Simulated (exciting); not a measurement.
Two BSE runs for the Mg K edge of MgTe, space group F-43m. Run A: exciting, all-electron LAPW+lo, PBEsol, exchange and screened direct term (singlet BSE), 4×4×4 shifted k points, 25 conduction bands, |G+q| up to 3 bohr⁻¹, full RPA screening with nempty = 50, Lorentzian half width 0.45 eV. Run B has a fault in its input.

Energy from the Kohn–Sham onset, core level to the lowest empty state found on the meshes used; one zero for both, scaled to A's maximum:

| E (eV) | A | B |
| --- | --- | --- |
| -5.5 | 0.01 | 0.01 |
| -5.0 | 0.02 | 0.01 |
| -4.5 | 0.02 | 0.01 |
| -4.0 | 0.02 | 0.01 |
| -3.5 | 0.03 | 0.02 |
| -3.0 | 0.04 | 0.02 |
| -2.5 | 0.05 | 0.03 |
| -2.0 | 0.07 | 0.03 |
| -1.5 | 0.10 | 0.04 |
| -1.0 | 0.17 | 0.07 |
| -0.5 | 0.36 | 0.11 |
| 0.0 | 0.88 | 0.26 |
| 0.5 | 0.94 | 0.42 |
| 1.0 | 0.79 | 0.44 |
| 1.5 | 0.79 | 0.44 |
| 2.0 | 0.85 | 0.57 |
| 2.5 | 0.64 | 0.64 |
| 3.0 | 0.51 | 0.59 |
| 3.5 | 0.41 | 0.47 |
| 4.0 | 0.38 | 0.40 |
| 4.5 | 0.38 | 0.37 |
| 5.0 | 0.40 | 0.38 |
| 5.5 | 0.40 | 0.42 |
| 6.0 | 0.35 | 0.40 |
| 6.5 | 0.32 | 0.35 |
| 7.0 | 0.33 | 0.32 |
| 7.5 | 0.38 | 0.34 |
| 8.0 | 0.45 | 0.40 |
| 8.5 | 0.50 | 0.52 |
| 9.0 | 0.40 | 0.55 |
| 9.5 | 0.33 | 0.49 |
| 10.0 | 0.28 | 0.42 |
| 10.5 | 0.27 | 0.36 |
| 11.0 | 0.25 | 0.33 |
| 11.5 | 0.24 | 0.32 |
| 12.0 | 0.23 | 0.31 |
| 12.5 | 0.23 | 0.28 |
| 13.0 | 0.27 | 0.31 |
| 13.5 | 0.26 | 0.33 |
| 14.0 | 0.24 | 0.32 |
| 14.5 | 0.24 | 0.30 |
| 15.0 | 0.25 | 0.31 |
| 15.5 | 0.24 | 0.33 |
| 16.0 | 0.21 | 0.30 |
| 16.5 | 0.21 | 0.28 |
| 17.0 | 0.23 | 0.30 |
| 17.5 | 0.23 | 0.32 |
| 18.0 | 0.22 | 0.32 |
| 18.5 | 0.20 | 0.30 |
| 19.0 | 0.17 | 0.28 |
| 19.5 | 0.14 | 0.23 |

What most likely went wrong in run B?

The cutoff of the kernels is far too low (cutoff of the kernels (bohr⁻¹) from 3 to 0.6). Against run A the r.m.s. difference is 41 %. The highest maximum lies at 2.4 eV (0.65), against 0.2 eV (1.00). The first bright state moves from 0.04 to 0.13 eV. The kernels miss the short-range part of the Coulomb interaction, its components above their cutoff. Other settings could leave a like mark; this is the change that was made.

Wall times in the study that this comes from, which may hold more runs than are used here (exciting, PBEsol, LAPW, MgTe, 2 atoms, k-mesh 4×4×4), all on 4 MPI ranks of Intel Xeon at 2.50GHz (Skylake/Cascade Lake), shared host:

| run | empty bands | runs | wall time |
| --- | --- | --- | --- |
| SCF | – | 2 | 34 to 36 s each |
| core-level BSE | 25 | 1 | 18 min |
| core-level BSE (altered settings) | 25 | 1 | 5.4 min |

Each time is that of one step. Some steps read the files of earlier runs, which need not all be listed here.

[Hosts, paths, dates, database ids (printed as entryN), source tags and the programs' standing remarks are cut or masked in the printed files.]
